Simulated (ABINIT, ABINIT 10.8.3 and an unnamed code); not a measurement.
# LiF (Griceite): one GW calculation in two programs

At matched settings, how closely do two programs agree for LiF (Griceite)?

Program: ABINIT 10.8.3 and the unnamed code. Level of theory: PBE and many-body steps on it, plane waves. Results are calculated unless marked as measured.

## 1. The starting structure

Symmetry: Fm-3m, No. 225, cubic system. Conventional cell: a = 4.028 Å, b = 4.028 Å, c = 4.028 Å, α = 90.00°, β = 90.00°, γ = 90.00°. Nearest to Li lie 6 F at 2.01 Å. Nearest to F lie 6 Li at 2.01 Å. Farther neighbours and most contacts between anions are not listed.

The cell and positions come from the Crystallography Open Database and are kept as given unless a step says otherwise.

## 2. Empty states on the mesh, 8×8×8 mesh, 309 bands

This step: ABINIT 10.8.3; DFT, PBE, plane waves, norm-conserving pseudopotentials.

The sums over transitions need many empty states on a uniform mesh; this step solves for them.

File run.abi:

```
acell 3*1.0 Angstrom
rprim 
  -0.000000000000 2.014000000000 2.014000000000
  2.014000000000 -0.000000000000 2.014000000000
  2.014000000000 2.014000000000 -0.000000000000
ntypat 2
znucl 3 9
natom 2
typat 1 2
xred 
  0.000000000000 0.000000000000 0.000000000000
  0.500000000000 0.500000000000 0.500000000000
pp_dirpath "pseudos"
pseudos "Li.upf, F.upf"
ecut 36
ngkpt 8 8 8
nshiftk 1
shiftk 0 0 0
kptopt 1
chksymbreak 0
irdden 1
istwfk *1
nband 309
prtvol 0
optdriver 6
gwr_task "HDIAGO"
paral_kgb 0
occopt 1
indata_prefix "in"
outdata_prefix "out"
tmpdata_prefix "tmp"
```

Launch:

```
OMP_NUM_THREADS=1 mpirun -n 8 abinit run.abi > log
```

Output:

```text
.Version 10.8.3 of ABINIT. v10.8.2 released Aug 2026.

 Symmetries : space group Fm -3 m (#225); Bravais cF (face-center cubic)
[... echo of the input left out ...]
== DATASET  1 ==================================================================
-   mpi_nproc: 8, omp_nthreads: 1 (-1 if OMP is not activated)

--- !DatasetInfo
iteration_state: {dtset: 1, }
dimensions: {natom: 2, nkpt: 29, mband: 309, nsppol: 1, nspinor: 1, nspden: 1, mpw: 1158, }
cutoff_energies: {ecut:  36.0, pawecutdg:  -1.0, }
[...]
Direct band gap semiconductor
 Fundamental gap:     9.115 (eV)
   VBM:    -0.974 (eV) at k: [ 0.0000E+00,  0.0000E+00,  0.0000E+00]
   CBM:     8.141 (eV) at k: [ 0.0000E+00,  0.0000E+00,  0.0000E+00]
 Direct gap:         9.115 (eV) at k: [ 0.0000E+00,  0.0000E+00,  0.0000E+00]

== END DATASET(S) ==============================================================
================================================================================

 -outvars: echo values of variables after computation  --------
           etotal      0.0000000000E+00
            nband         309
             nkpt          29
          spgroup         225
 [... the other variables as echoed above ...]

 Calculation completed.
```

Elapsed: 7 s, on 8 MPI ranks of AMD EPYC 7B13 (Zen 3), shared host; peak memory 1.1 GiB.

This step gave:

```
gap                                                           : 9.115 eV
k of the valence top                                          : 0, 0, 0
k of the conduction bottom                                    : 0, 0, 0
least direct gap                                              : 9.115 eV
k points computed                                             : 29
lowest point of the top converged band, above the valence top : 384.5253 eV
```

On this mesh the gap is 9.115 eV.

The density comes from a self-consistent run that is not shown.

## 3. Screening, 8×8×8 mesh, 126 bands, screening to 283 eV

The RPA dielectric matrix is built and inverted for each q.

This step: RPA screening on PBE, plane waves, norm-conserving pseudopotentials.

run.abi: that of step 2 with these lines changed.

```diff
@@ -20,10 +20,11 @@
 chksymbreak 0
-irdden 1
 istwfk *1
-nband 309
-prtvol 0
-optdriver 6
-gwr_task "HDIAGO"
-paral_kgb 0
 occopt 1
+irdwfk 1
+optdriver 3
+nband 126
+ecuteps 10.4
+inclvkb 2
+awtr 1
+symchi 1
 indata_prefix "in"
```

Output:

```text
.Version 10.8.3 of ABINIT. v10.8.2 released Aug 2026.

 Symmetries : space group Fm -3 m (#225); Bravais cF (face-center cubic)
[... echo of the input left out ...]
== DATASET  1 ==================================================================
-   mpi_nproc: 8, omp_nthreads: 1 (-1 if OMP is not activated)

--- !DatasetInfo
iteration_state: {dtset: 1, }
dimensions: {natom: 2, nkpt: 29, mband: 126, nsppol: 1, nspinor: 1, nspden: 1, mpw: 1158, }
cutoff_energies: {ecut:  36.0, pawecutdg:  -1.0, }
electrons: {nelect:   1.00000000E+01, charge:   0.00000000E+00, occopt:   1.00000000E+00, tsmear:   1.00000000E-02, }

 SCREENING: Calculation of the susceptibility and dielectric matrices

 Based on a program developped by R.W. Godby, V. Olevano, G. Onida, and L. Reining.
 Incorporated in ABINIT by V. Olevano, G.-M. Rignanese, and M. Torrent.
.Using double precision arithmetic ; gwpc =  8

[... cell and pseudopotentials left out ...]
--------------------------------------------------------------------------------

 ==== K-mesh for the wavefunctions ====
 Number of points in the irreducible wedge :    29
[... list of points left out ...]
 Together with 48 symmetry operations and time-reversal symmetry
 yields   512 points in the full Brillouin Zone.

 ==== Q-mesh for the screening function ====
 Number of points in the irreducible wedge :    29
[... list of points left out ...]
 Together with 48 symmetry operations and time-reversal symmetry
 yields   512 points in the full Brillouin Zone.

 setmesh: FFT mesh size selected  =    24x   24x   24
          total number of points  =        13824

 vcoul_init : cutoff-mode = AUXILIARY_FUNCTION
 q-points for optical limit:   1
     1)      0.000010    0.000020    0.000030

- screening: taking advantage of time-reversal symmetry
- Maximum band index for partially occupied states nbvw = 5
- Remaining bands to be divided among processors   nbcw = 121
- Number of bands treated by each node ~15

 Number of electrons calculated from density =   10.0000; Expected =   10.0000
 average of density, n =  0.090697
 r_s =    1.3807
 omega_plasma =   29.0505 [eV]

 calculating chi0 at frequencies [eV] :
  1    0.000000E+00    0.000000E+00
  2    0.000000E+00    2.905047E+01

--------------------------------------------------------------------------------
  q-point number  1        q = ( 0.000000, 0.000000, 0.000000) [r.l.u.]
--------------------------------------------------------------------------------
[... chi0 elements left out ...]
 For q-point:  0.000010 0.000020 0.000030
  dielectric constant =   1.9652
  dielectric constant without local fields =   2.0784

  Average fulfillment of the sum rule on Im[epsilon] for q-point    1 :     86.29  [%]
[... wings left out ...]
  q-point number  2        q = ( 0.125000, 0.000000, 0.000000) [r.l.u.]
--------------------------------------------------------------------------------
[... chi0 elements left out ...]
  Average fulfillment of the sum rule on Im[epsilon] for q-point    2 :     96.91  [%]

 [... 27 further q-points ...]
```

Run time: 2 min. Hardware: 8 MPI ranks; peak memory 2.1 GiB; 16 min of CPU time.

Numbers from this step:

```yaml
eps_infinity_with_local_fields_on_this_mesh_along_the_program_s_q_direction: 1.965
the_same_without_local_fields: 2.078
plasma_frequency: 29.05 eV
plane_waves_in_the_screening_matrix: 169
```

Local fields lower ε∞ by 5 %.

## 4. ABINIT, norm-conserving, Godby-Needs plasmon pole

The self-energy is evaluated for the states that the input lists, and the levels follow from it, in one-shot runs by the linearised quasiparticle equation.

This step: G0W0 on PBE, plane waves, norm-conserving pseudopotentials.

run.abi: that of step 3 with these lines changed.

```diff
@@ -23,8 +23,15 @@
 irdwfk 1
-optdriver 3
+optdriver 4
 nband 126
+gwcalctyp 0
+ecutsigx 36
+symsigma 1
+nkptgw 1
+kptgw 
+  0.0000000000 0.0000000000 0.0000000000
+bdgw 
+  3 9
 ecuteps 10.4
-inclvkb 2
-awtr 1
-symchi 1
+irdscr 1
+ppmodel 1
 indata_prefix "in"
```

Output:

```text
.Version 10.8.3 of ABINIT. v10.8.2 released Aug 2026.

 Symmetries : space group Fm -3 m (#225); Bravais cF (face-center cubic)
[... echo of the input left out ...]
== DATASET  1 ==================================================================
-   mpi_nproc: 8, omp_nthreads: 1 (-1 if OMP is not activated)

--- !DatasetInfo
iteration_state: {dtset: 1, }
dimensions: {natom: 2, nkpt: 29, mband: 126, nsppol: 1, nspinor: 1, nspden: 1, mpw: 1158, }
cutoff_energies: {ecut:  36.0, pawecutdg:  -1.0, }
electrons: {nelect:   1.00000000E+01, charge:   0.00000000E+00, occopt:   1.00000000E+00, tsmear:   1.00000000E-02, }

 SIGMA: Calculation of the GW corrections

 Based on a program developped by R.W. Godby, V. Olevano, G. Onida, and L. Reining.
 Incorporated in ABINIT by V. Olevano, G.-M. Rignanese, and M. Torrent.
.Using double precision arithmetic ; gwpc =  8

[... cell and pseudopotentials left out ...]
--------------------------------------------------------------------------------

 ==== K-mesh for the wavefunctions ====
 Number of points in the irreducible wedge :    29
[... list of points left out ...]
 Together with 48 symmetry operations and time-reversal symmetry
 yields   512 points in the full Brillouin Zone.

 ==== Q-mesh for screening function ====
 Number of points in the irreducible wedge :    29
[... list of points left out ...]
 Together with 48 symmetry operations and time-reversal symmetry
 yields   512 points in the full Brillouin Zone.

 vcoul_init : cutoff-mode = AUXILIARY_FUNCTION
 q-points for optical limit:   1
     1)      0.000010    0.000020    0.000030
 setmesh: FFT mesh size selected  =    30x   30x   30
          total number of points  =        27000

 Number of electrons calculated from density =   10.0000; Expected =   10.0000
 average of density, n =  0.090697
 r_s =    1.3807
 omega_plasma =   29.0505 [eV]

 === KS Band Gaps ===
  >>>> For spin  1
   Minimum direct gap =   9.1146 [eV], located at k-point      :   0.0000  0.0000  0.0000
   Fundamental gap    =   9.1146 [eV], Top of valence bands at :   0.0000  0.0000  0.0000
                                       Bottom of conduction at :   0.0000  0.0000  0.0000
 SIGMA fundamental parameters:
 PLASMON POLE MODEL  1
 number of plane-waves for SigmaX                 1139
 number of plane-waves for SigmaC and W            169
 number of plane-waves for wavefunctions          1139
 number of bands                                   126
 number of independent spin polarizations            1
 number of spinorial components                      1
 number of k-points in IBZ                          29
 number of q-points in IBZ                          29
 number of symmetry operations                      48
 number of k-points in BZ                          512
 number of q-points in BZ                          512
 number of frequencies for dSigma/dE                 9
 frequency step for dSigma/dE [eV]                0.25
 number of omega for Sigma on real axis              0
 max omega for Sigma on real axis  [eV]           0.00
 zcut for avoiding poles [eV]                     0.10

 EPSILON^-1 parameters (SCR file):
 dimension of the eps^-1 matrix on file            169
 dimension of the eps^-1 matrix used               169
 number of plane-waves for wavefunctions          1139
 number of bands                                   126
 number of q-points in IBZ                          29
 number of frequencies                               2
 number of real frequencies                          1
 number of imag frequencies                          1

 matrix elements of self-energy operator (all in [eV])

 Perturbative Calculation

--- !SelfEnergy_ee
iteration_state: {dtset: 1, }
kpoint     : [   0.000,    0.000,    0.000, ]
spin       : 1
KS_gap     :    9.115
QP_gap     :   13.422
Delta_QP_KS:    4.308
data: !SigmaeeData |
     Band     E0 <VxcDFT>   SigX SigC(E0)      Z dSigC/dE  Sig(E)    E-E0       E
        3  -0.974 -23.053 -30.736   4.364   0.826  -0.210 -25.795  -2.742  -3.716
        4  -0.974 -23.053 -30.736   4.364   0.826  -0.210 -25.795  -2.742  -3.716
        5  -0.974 -23.053 -30.736   4.364   0.826  -0.210 -25.795  -2.742  -3.716
        6   8.141 -11.451  -6.603  -3.090   0.891  -0.123  -9.885   1.566   9.706
        7  23.017 -10.011  -3.078  -4.139   0.884  -0.131  -7.541   2.470  25.487
        8  23.017 -10.011  -3.078  -4.139   0.884  -0.131  -7.541   2.470  25.487
        9  23.017 -10.011  -3.078  -4.139   0.884  -0.131  -7.541   2.470  25.487

== END DATASET(S) ==============================================================
================================================================================

 -outvars: echo values of variables after computation  --------
           etotal      0.0000000000E+00
            nband         126
             nkpt          29
          spgroup         225
 [... the other variables as echoed above ...]

 Calculation completed.
```

Run time: 7.5 s. Hardware: 8 MPI ranks; peak memory 1.8 GiB; 58 s of CPU time.

Numbers from this step:

- G0W0 gap on the points computed: 13.42 eV
- starting gap on the mesh: 9.115 eV
- k of the valence top: 0, 0, 0
- k of the conduction bottom: 0, 0, 0
- Z at the valence top: 0.826
- Z at the conduction bottom: 0.891
- least direct G0W0 gap on the computed points: 13.42 eV

The gap on the mesh goes from 9.11 eV to 13.42 eV, a correction of +4.31 eV.

## 5. Screening, 8×8×8 mesh, 126 bands, screening to 283 eV

This step: RPA screening on PBE, plane waves, norm-conserving pseudopotentials.

run.abi: that of step 4 with these lines changed.

```diff
@@ -23,15 +23,14 @@
 irdwfk 1
-optdriver 4
+optdriver 3
 nband 126
-gwcalctyp 0
-ecutsigx 36
-symsigma 1
-nkptgw 1
-kptgw 
-  0.0000000000 0.0000000000 0.0000000000
-bdgw 
-  3 9
 ecuteps 10.4
-irdscr 1
-ppmodel 1
+inclvkb 2
+awtr 1
+symchi 1
+gwcalctyp 2
+nfreqre 16
+freqremax 40 eV
+nfreqim 8
+spmeth 1
+nomegasf 120
 indata_prefix "in"
```

Output:

```text
.Version 10.8.3 of ABINIT. v10.8.2 released Aug 2026.

 Symmetries : space group Fm -3 m (#225); Bravais cF (face-center cubic)
[... echo of the input left out ...]
== DATASET  1 ==================================================================
-   mpi_nproc: 8, omp_nthreads: 1 (-1 if OMP is not activated)

--- !DatasetInfo
iteration_state: {dtset: 1, }
dimensions: {natom: 2, nkpt: 29, mband: 126, nsppol: 1, nspinor: 1, nspden: 1, mpw: 1158, }
cutoff_energies: {ecut:  36.0, pawecutdg:  -1.0, }
electrons: {nelect:   1.00000000E+01, charge:   0.00000000E+00, occopt:   1.00000000E+00, tsmear:   1.00000000E-02, }

 SCREENING: Calculation of the susceptibility and dielectric matrices

 Based on a program developped by R.W. Godby, V. Olevano, G. Onida, and L. Reining.
 Incorporated in ABINIT by V. Olevano, G.-M. Rignanese, and M. Torrent.
.Using double precision arithmetic ; gwpc =  8

[... cell and pseudopotentials left out ...]
--------------------------------------------------------------------------------

 ==== K-mesh for the wavefunctions ====
 Number of points in the irreducible wedge :    29
[... list of points left out ...]
 Together with 48 symmetry operations and time-reversal symmetry
 yields   512 points in the full Brillouin Zone.

 ==== Q-mesh for the screening function ====
 Number of points in the irreducible wedge :    29
[... list of points left out ...]
 Together with 48 symmetry operations and time-reversal symmetry
 yields   512 points in the full Brillouin Zone.

 setmesh: FFT mesh size selected  =    24x   24x   24
          total number of points  =        13824

 vcoul_init : cutoff-mode = AUXILIARY_FUNCTION
 q-points for optical limit:   1
     1)      0.000010    0.000020    0.000030

- screening: taking advantage of time-reversal symmetry
- Maximum band index for partially occupied states nbvw = 5
- Remaining bands to be divided among processors   nbcw = 121
- Number of bands treated by each node ~15

 Number of electrons calculated from density =   10.0000; Expected =   10.0000
 average of density, n =  0.090697
 r_s =    1.3807
 omega_plasma =   29.0505 [eV]

 calculating chi0 at frequencies [eV] :
  1    0.000000E+00    0.000000E+00
  2    2.666667E+00    0.000000E+00
  3    5.333333E+00    0.000000E+00
[...]
23    0.000000E+00    7.398648E+01
 24    0.000000E+00    1.041738E+02

--------------------------------------------------------------------------------
  q-point number  1        q = ( 0.000000, 0.000000, 0.000000) [r.l.u.]
--------------------------------------------------------------------------------
[... chi0 elements left out ...]
  [... further frequencies ...]

 No. of calculated frequencies >  15, stop printing
 For q-point:  0.000010 0.000020 0.000030
  dielectric constant =   1.9719
  dielectric constant without local fields =   2.0859

  Average fulfillment of the sum rule on Im[epsilon] for q-point    1 :     86.29  [%]
[... wings left out ...]
  q-point number  2        q = ( 0.125000, 0.000000, 0.000000) [r.l.u.]
--------------------------------------------------------------------------------
[... chi0 elements left out ...]
  [... further frequencies ...]

 No. of calculated frequencies >  15, stop printing
  Average fulfillment of the sum rule on Im[epsilon] for q-point    2 :     96.91  [%]

 [... 27 further q-points ...]
```

It took 3.9 min on 8 MPI ranks; peak memory 2.3 GiB.

Numbers from this step:

* ε∞ with local fields, on this mesh, along the program's q direction: 1.972
* the same without local fields: 2.086
* plasma frequency: 29.05 eV
* plane waves in the screening matrix: 169

[end of part 1 of 2]

[Paths, hosts, dates, memory and timing lines, banners, echoed tables and standing remarks are left out of the program output.]

[Logs are printed without paths, hosts, clocks, repeated set-up lines and the standing remarks that a program may print on its own settings, such as how far it seeks lower states.]

[Runs of the session that timed out or met a known fault of the program may be left out.]

[Hosts, paths, dates, database ids (printed as entryN), source tags and the programs' standing remarks are cut or masked in the printed files.]

[G0W0 gaps are taken among the corrected bands and points alone; a level outside them can change the order at an edge.]

[Where the unnamed code stands beside ABINIT at settings called matched, ABINIT's density can come from a denser mesh and the files from another edition; pairs whose starting gaps differed by over 0.03 eV were left out, so agreement reads better than it is.]
